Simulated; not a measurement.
# Be2C: what the settings do to the optical spectrum

Settings are changed, step by step, from a base run on Be2C. The cell comes from an older database entry, whose edges can differ from later determinations, mostly by under a per cent.

Method: DFT, PBE, plane-wave PAW, default files, scalar-relativistic, independent-particle optical response without local fields.

The database entry behind the starting cell differs from later determinations by our own check (0.1 to 0.3 % short, probably kX units), so it need not match the best structure at ambient conditions.

## 1. Set-up

It takes space group Fm-3m (No. 225, cubic). The conventional cell has a = 4.330 Å, b = 4.330 Å, c = 4.330 Å, α = 90.00°, β = 90.00°, γ = 90.00°. Nearest to C lie 8 Be at 1.87 Å. Nearest to Be lie 4 C at 1.87 Å. Farther neighbours are not listed.

## 2. Spectrum

With the density converged, the vertical transitions are summed over the zone.

The input, input.yaml:

```yaml
crystal:
  lattice:
    - [0.0, 2.165, 2.165]
    - [2.165, 0.0, 2.165]
    - [2.165, 2.165, 0.0]
  atoms:
    - { symbol: C, position: [0.0, 0.0, 0.0] }
    - { symbol: Be, position: [0.75, 0.75, 0.75] }
    - { symbol: Be, position: [0.25, 0.25, 0.25] }
kpoints:
  mp_grid: { grid: [9, 9, 9] }
scf:
  occupations: { method: fixed }
hamiltonian:
  xc: pbe
  pseudopotentials: { kind: paw }
output:
  optics:
    e_range: [0, 20]
    de: 0.05
    sigma: 0.1
    nscf_kmesh: { grid: [12, 12, 12] }
    bands: auto
```

On the command line:

```
$ dft run input.yaml --threads 2 --pin off --max-ram 5120MiB --backend cpu --events-out ev --progress --plain --runs-dir out
```

Numbers of over 12 decimals in the logs are rounded to 6 here.

What it wrote:

```text
[...]
Crystal: 3 atoms, lattice volume = 20.296 Å³
Basis set: ecut = 420 eV, 411 PW (Γ)
Bands: 8, of which v1, the nominal top of the filled ones, is band 4 counted from 1 (3 counted from 0)
[...]
Space group: Fm-3m (ITA 225), of the structure as read, at distance tolerance 2.7e-5 Å
k-points: 35 of 729
[...]
preconditioner: auto → none  [insulator: Δε(μ)=1.312 eV  Ē_g=13.900 eV  n_scr=0 (ndim 8)  ℏωp=23.3 eV  f_vac=0.000  ε∞_Penn≈3.8]
[...]
SCF 1 converged in 7 iterations: F = -437.172134 eV  dr2 = 4.59e-12
[...]
SCF converged after 7 iterations
Free energy (F): -437.172134 eV
[...]
Fermi energy:    9.578859 eV
[...]
(head of the table of spectra)
# eps_inf(xx yy zz) = 7.245241 7.245241 7.245241
# eps_inf_bands = all
# eps_inf_summed_bands(xx yy zz) = 7.236274 7.236274 7.236274
# eps_inf_completed(xx yy zz) = 7.245241 7.245241 7.245241
# k_sum = mesh_cells
# eps2_relative_error = 0.0009
# eps_inf_relative_error = 0.0037
# f_sum_n_eff(xx yy zz) = 7.420848 7.420848 7.420848 of n_electrons = 8.000000
# f_sum_n_eff_momentum_only(xx yy zz) = 7.898237 7.898237 7.898237
# n_bands = 23
# n_bands_set_by = photon_energy
# valid_up_to_ev = 42.169409
# evaluated_top_ev = 64.750000
# all_electron_strengths = true
# band_completion = completed
# lanczos_steps = 5
# wanted_up_to_ev = 30.307066
# change_inside_cells = 0.0001 (estimated)
```

The job ended after 6.7 s (2 threads of Arm Neoverse V1, shared host; peak memory 0.48 GiB; 12 s of CPU time).

This step gave:

```
electronic dielectric constant ε∞, mean over x, y and z (by symmetry where fewer were run) : 7.245
absorption onset, first axis (α over 10⁴ cm⁻¹, or the direct gap if that lies higher)      : 4.135 eV
main peak of Im epsilon, first axis                                                        : 7.383 eV
least direct gap on the mesh                                                               : 4.135 eV
bands summed                                                                               : 23
spectra valid up to                                                                        : 42.17 eV
program's estimate of the k-sum error in Im epsilon                                        : 0.09 %
electrons in the f-sum                                                                     : 7.421
```

The Im ε, any direction has structure finer than the step of the table below, so its rows give means over 1 eV, whole bins alone (the curve runs from 0 to 20 eV). Peaks (eV: height): 7.4: 36.6.

The Im ε, any direction by photon energy; means over each step:

| photon energy (eV) | Im ε, any direction |
| --- | --- |
| 3 | 0 |
| 4 | 0.521 |
| 5 | 2.82 |
| 6 | 5.86 |
| 7 | 23.1 |
| 8 | 16.3 |
| 9 | 8.72 |
| 10 | 5.84 |
| 11 | 4.37 |
| 12 | 2.86 |
| 13 | 2.03 |
| 14 | 1.42 |
| 15 | 1.10 |
| 16 | 0.798 |
| 17 | 0.631 |
| 18 | 0.491 |
| 19 | 0.376 |

## 3. Norm-conserving files

Norm-conserving potentials need a higher cutoff and treat the core region otherwise than PAW, so they check the potentials.

This step: DFT, PBE, plane waves, norm-conserving files, scalar-relativistic, independent-particle optical response without local fields.

Edit input.yaml of step 2 so:

```diff
@@ -15,3 +15,3 @@
   xc: pbe
-  pseudopotentials: { kind: paw }
+  pseudopotentials: { kind: nc }
 output:
```

What it wrote:

```text
[...]
Crystal: 3 atoms, lattice volume = 20.296 Å³
Basis set: ecut = 1800 eV, 3527 PW (Γ)
Bands: 10, of which v1, the nominal top of the filled ones, is band 6 counted from 1 (5 counted from 0)
[...]
k-points: 35 of 729
[...]
SCF 1 converged in 7 iterations: F = -947.536307 eV  dr2 = 1.53e-10
[...]
SCF converged after 7 iterations
Free energy (F): -947.536307 eV
[...]
Fermi energy:    10.002644 eV
[...]
(head of the table of spectra)
# eps_inf(xx yy zz) = 7.245463 7.245463 7.245463
# eps_inf_bands = all
# eps_inf_summed_bands(xx yy zz) = 7.236132 7.236132 7.236132
# eps_inf_completed(xx yy zz) = 7.245463 7.245463 7.245463
# k_sum = mesh_cells
# eps2_relative_error = 0.0009
# eps_inf_relative_error = 0.0037
# f_sum_n_eff(xx yy zz) = 9.021561 9.021561 9.021561 of n_electrons = 12.000000
# f_sum_n_eff_momentum_only(xx yy zz) = 9.371483 9.371483 9.371483
# n_bands = 29
# n_bands_set_by = photon_energy
# valid_up_to_ev = 48.579865
# evaluated_top_ev = 154.250000
# band_completion = completed
# lanczos_steps = 8
# wanted_up_to_ev = 37.118424
# change_inside_cells = 0.0000 (estimated)
```

The job ended after 17 s (2 threads; peak memory 0.66 GiB).

Read-outs, printed or worked out from the files:

```
absorption onset, first axis (α over 10⁴ cm⁻¹, or the direct gap if that lies higher) : 4.138 eV
main peak of Im epsilon, first axis                                                   : 7.382 eV
least direct gap on the mesh                                                          : 4.138 eV
bands summed                                                                          : 29
spectra valid up to                                                                   : 48.58 eV
electrons in the f-sum                                                                : 9.022
```

The runs together. Im ε against photon energy; read off at these points:

| photon energy (eV) | base run | norm-conserving files |
| --- | --- | --- |
| 3.50 | 0 | 0 |
| 4.00 | 0.0148 | 0.0139 |
| 4.50 | 2.02 | 2.01 |
| 5.00 | 2.85 | 2.84 |
| 5.50 | 3.50 | 3.49 |
| 6.00 | 5.62 | 5.64 |
| 6.50 | 9.84 | 9.84 |
| 7.00 | 23.3 | 23.3 |
| 7.40 | 36.6 | 36.5 |
| 7.50 | 30.7 | 30.6 |
| 8.00 | 14.8 | 14.7 |
| 8.50 | 10.7 | 10.7 |
| 9.00 | 8.76 | 8.75 |
| 9.50 | 6.86 | 6.85 |
| 10.00 | 5.74 | 5.73 |
| 10.50 | 5.31 | 5.31 |
| 11.00 | 4.30 | 4.30 |
| 11.50 | 3.49 | 3.49 |
| 12.00 | 2.85 | 2.84 |
| 12.50 | 2.38 | 2.37 |
| 13.00 | 2.05 | 2.04 |
| 13.50 | 1.65 | 1.65 |
| 14.00 | 1.41 | 1.40 |
| 14.50 | 1.24 | 1.23 |
| 15.00 | 1.09 | 1.09 |
| 15.50 | 0.952 | 0.950 |
| 16.00 | 0.784 | 0.780 |
| 16.50 | 0.696 | 0.692 |
| 17.00 | 0.633 | 0.630 |
| 17.50 | 0.553 | 0.550 |
| 18.00 | 0.481 | 0.479 |
| 18.50 | 0.456 | 0.454 |
| 19.00 | 0.355 | 0.355 |
| 19.50 | 0.329 | 0.327 |
| 20.00 | 0.304 | 0.303 |

ε∞ stays at 7.25, the least direct gap stays at 4.14 eV, the onset stays at 4.14 eV and the main peak stays at 7.38 eV, at 2.5 times the base run's time.

## 4. Strain, x +2.0 %

How does the response follow a deformation of the cell?

This step: DFT, PBE, plane-wave PAW, default files, scalar-relativistic, independent-particle optical response without local fields.

input.yaml, the sections that differ from step 3:

```yaml
crystal:
  lattice:
    - [0.0, 2.165, 2.165]
    - [2.2083, 0.0, 2.165]
    - [2.2083, 2.165, 0.0]
  atoms:
    - { symbol: C, position: [0.0, 0.0, 0.0] }
    - { symbol: Be, position: [0.75, 0.75, 0.75] }
    - { symbol: Be, position: [0.25, 0.25, 0.25] }
hamiltonian:
  xc: pbe
  pseudopotentials: { kind: paw }
# kpoints, scf, output: as in step 3
```

What it wrote:

```text
[...]
Crystal: 3 atoms, lattice volume = 20.702 Å³
Basis set: ecut = 420 eV, 411 PW (Γ)
Bands: 8, of which v1, the nominal top of the filled ones, is band 4 counted from 1 (3 counted from 0)
[...]
k-points: 75 of 729
[...]
SCF 1 converged in 7 iterations: F = -437.157580 eV  dr2 = 5.43e-14
[...]
SCF converged after 7 iterations
Free energy (F): -437.157580 eV
[...]
Fermi energy:    9.408740 eV
[...]
(head of the table of spectra)
# eps_inf(xx yy zz) = 7.482538 7.218592 7.218592
# eps_inf_bands = all
# eps_inf_summed_bands(xx yy zz) = 7.473474 7.209430 7.209430
# eps_inf_completed(xx yy zz) = 7.482538 7.218592 7.218592
# k_sum = mesh_cells
# eps2_relative_error = 0.0008
# eps_inf_relative_error = 0.0037
# f_sum_n_eff(xx yy zz) = 7.403782 7.406003 7.406003 of n_electrons = 8.000000
# f_sum_n_eff_momentum_only(xx yy zz) = 7.904430 7.898087 7.898087
# n_bands = 23
# n_bands_set_by = photon_energy
# valid_up_to_ev = 41.384155
# evaluated_top_ev = 64.250000
# all_electron_strengths = true
# band_completion = completed
# lanczos_steps = 5
# wanted_up_to_ev = 30.008503
# change_inside_cells = 0.0002 (estimated)
```

Run time: 23 s. Hardware: 2 threads; peak memory 0.56 GiB.

Read-outs, printed or worked out from the files:

| Quantity | Value |
| --- | --- |
| electronic dielectric constant ε∞, mean over x, y and z (by symmetry where fewer were run) | 7.307 |
| absorption onset, first axis (α over 10⁴ cm⁻¹, or the direct gap if that lies higher) | 3.947 eV |
| main peak of Im epsilon, first axis | 7.241 eV |
| least direct gap on the mesh | 3.947 eV |
| bands summed | 23 |
| spectra valid up to | 41.38 eV |
| program's estimate of the k-sum error in Im epsilon | 0.08 % |
| electrons in the f-sum | 7.404 |

The atoms keep their fractional positions in the strained cell; they aren't relaxed.

ε∞ goes from 7.25 to 7.31, the least direct gap goes from 4.14 to 3.95 eV, the onset goes from 4.14 to 3.95 eV and the main peak goes from 7.38 to 7.24 eV, at 3.5 times the base run's time.

## 5. Sum at the mesh points, 12×12×12

Without k·p interpolation the sum runs over the mesh points alone, as most programs do it; it is cheaper and noisier.

Edit input.yaml of step 4 so:

```diff
@@ -3,4 +3,4 @@
     - [0.0, 2.165, 2.165]
-    - [2.2083, 0.0, 2.165]
-    - [2.2083, 2.165, 0.0]
+    - [2.165, 0.0, 2.165]
+    - [2.165, 2.165, 0.0]
   atoms:
@@ -22,2 +22,3 @@
     nscf_kmesh: { grid: [12, 12, 12] }
+    kdotp_interpolation: "off"
     bands: auto
```

What it wrote:

```text
[...]
Crystal: 3 atoms, lattice volume = 20.296 Å³
Basis set: ecut = 420 eV, 411 PW (Γ)
Bands: 8, of which v1, the nominal top of the filled ones, is band 4 counted from 1 (3 counted from 0)
[...]
k-points: 35 of 729
[...]
SCF 1 converged in 7 iterations: F = -437.172134 eV  dr2 = 4.59e-12
[...]
SCF converged after 7 iterations
Free energy (F): -437.172134 eV
[...]
Fermi energy:    9.578859 eV
[...]
(head of the table of spectra)
# eps_inf(xx yy zz) = 7.247812 7.247812 7.247812
# eps_inf_bands = all
# eps_inf_summed_bands(xx yy zz) = 7.238845 7.238845 7.238845
# eps_inf_completed(xx yy zz) = 7.247812 7.247812 7.247812
# k_sum = mesh_points (output.optics.kdotp_interpolation: off)
# eps_inf_relative_error = 0.0055
# f_sum_n_eff(xx yy zz) = 7.420469 7.420469 7.420469 of n_electrons = 8.000000
# f_sum_n_eff_momentum_only(xx yy zz) = 7.897859 7.897859 7.897859
# n_bands = 23
# n_bands_set_by = photon_energy
# valid_up_to_ev = 42.619393
# evaluated_top_ev = 63.750000
# all_electron_strengths = true
# band_completion = completed
# lanczos_steps = 5
# wanted_up_to_ev = 30.307066
```

It took 2.4 s on 2 threads; peak memory 0.22 GiB.

Read-outs, printed or worked out from the files:

```
electronic dielectric constant ε∞, mean over x, y and z (by symmetry where fewer were run) : 7.248
least direct gap on the mesh                                                               : 4.135 eV
spectra valid up to                                                                        : 42.62 eV
electrons in the f-sum                                                                     : 7.420
```

The sum runs over mesh points 0.21 Å⁻¹ apart with no interpolation, so peaks are partly noise of the mesh and static values carry its error.

The Im ε has structure finer than the step of the table below, so its rows give means over 1 eV, whole bins alone (the curve runs from 0 to 20 eV). Peaks (eV: height): base run 7.4: 36.6; sum at the mesh points, 12×12×12 5.8: 8.77, 7.3: 39.4, 7.8: 20.4, 8.2: 29.4, 9.2: 8.30, 9.9: 8.05, 11.3: 8.03.

The runs together. The Im ε by photon energy; means over each step:

| photon energy (eV) | base run | sum at the mesh points, 12×12×12 |
| --- | --- | --- |
| 3 | 0 | 0 |
| 4 | 0.521 | 0.284 |
| 5 | 2.82 | 2.96 |
| 6 | 5.86 | 5.93 |
| 7 | 23.1 | 23.8 |
| 8 | 16.3 | 17.6 |
| 9 | 8.72 | 6.80 |
| 10 | 5.84 | 5.79 |
| 11 | 4.37 | 5.00 |
| 12 | 2.86 | 2.28 |
| 13 | 2.03 | 2.02 |
| 14 | 1.42 | 1.53 |
| 15 | 1.10 | 1.14 |
| 16 | 0.798 | 0.643 |
| 17 | 0.631 | 0.632 |
| 18 | 0.491 | 0.631 |
| 19 | 0.376 | 0.284 |

ε∞ stays at 7.25 and the least direct gap stays at 4.14 eV, in 37 % of the base run's time.

## 6. Sum at the mesh points, shifted, 12×12×12

How good is the plain sum over mesh points?

Edit input.yaml of step 5 so:

```diff
@@ -21,3 +21,3 @@
     sigma: 0.1
-    nscf_kmesh: { grid: [12, 12, 12] }
+    nscf_kmesh: { grid: [12, 12, 12], shift: [0.5, 0.5, 0.5] }
     kdotp_interpolation: "off"
```

What it wrote:

```text
[...]
Crystal: 3 atoms, lattice volume = 20.296 Å³
Basis set: ecut = 420 eV, 411 PW (Γ)
Bands: 8, of which v1, the nominal top of the filled ones, is band 4 counted from 1 (3 counted from 0)
[...]
k-points: 35 of 729
[...]
SCF 1 converged in 7 iterations: F = -437.172134 eV  dr2 = 4.59e-12
[...]
SCF converged after 7 iterations
Free energy (F): -437.172134 eV
[...]
Fermi energy:    9.578859 eV
[...]
(head of the table of spectra)
# eps_inf(xx yy zz) = 7.245312 7.245312 7.245312
# eps_inf_bands = all
# eps_inf_summed_bands(xx yy zz) = 7.236362 7.236362 7.236362
# eps_inf_completed(xx yy zz) = 7.245312 7.245312 7.245312
# k_sum = mesh_points (output.optics.kdotp_interpolation: off)
# eps_inf_relative_error = 0.0050
# f_sum_n_eff(xx yy zz) = 7.420685 7.420685 7.420685 of n_electrons = 8.000000
# f_sum_n_eff_momentum_only(xx yy zz) = 7.897905 7.897905 7.897905
# n_bands = 23
# n_bands_set_by = photon_energy
# valid_up_to_ev = 42.573677
# evaluated_top_ev = 64.250000
# all_electron_strengths = true
# band_completion = completed
# lanczos_steps = 5
# wanted_up_to_ev = 30.307066
```

It took 4.3 s on 2 threads; peak memory 0.26 GiB.

Read-outs, printed or worked out from the files:

| Property | Result |
| --- | --- |
| electronic dielectric constant ε∞, mean over x, y and z (by symmetry where fewer were run) | 7.245 |
| least direct gap on the mesh | 4.281 eV |
| spectra valid up to | 42.57 eV |
| electrons in the f-sum | 7.421 |

The sum runs over mesh points 0.21 Å⁻¹ apart with no interpolation, so peaks are partly noise of the mesh and static values carry its error.

(Part 1 of 2 ends here.)

[Logs are printed without paths, hosts, clocks, repeated set-up lines and the standing remarks that a program may print on its own settings, such as how far it seeks lower states.]

[Hosts, paths, dates, database ids (printed as entryN), source tags and the programs' standing remarks are cut or masked in the printed files.]
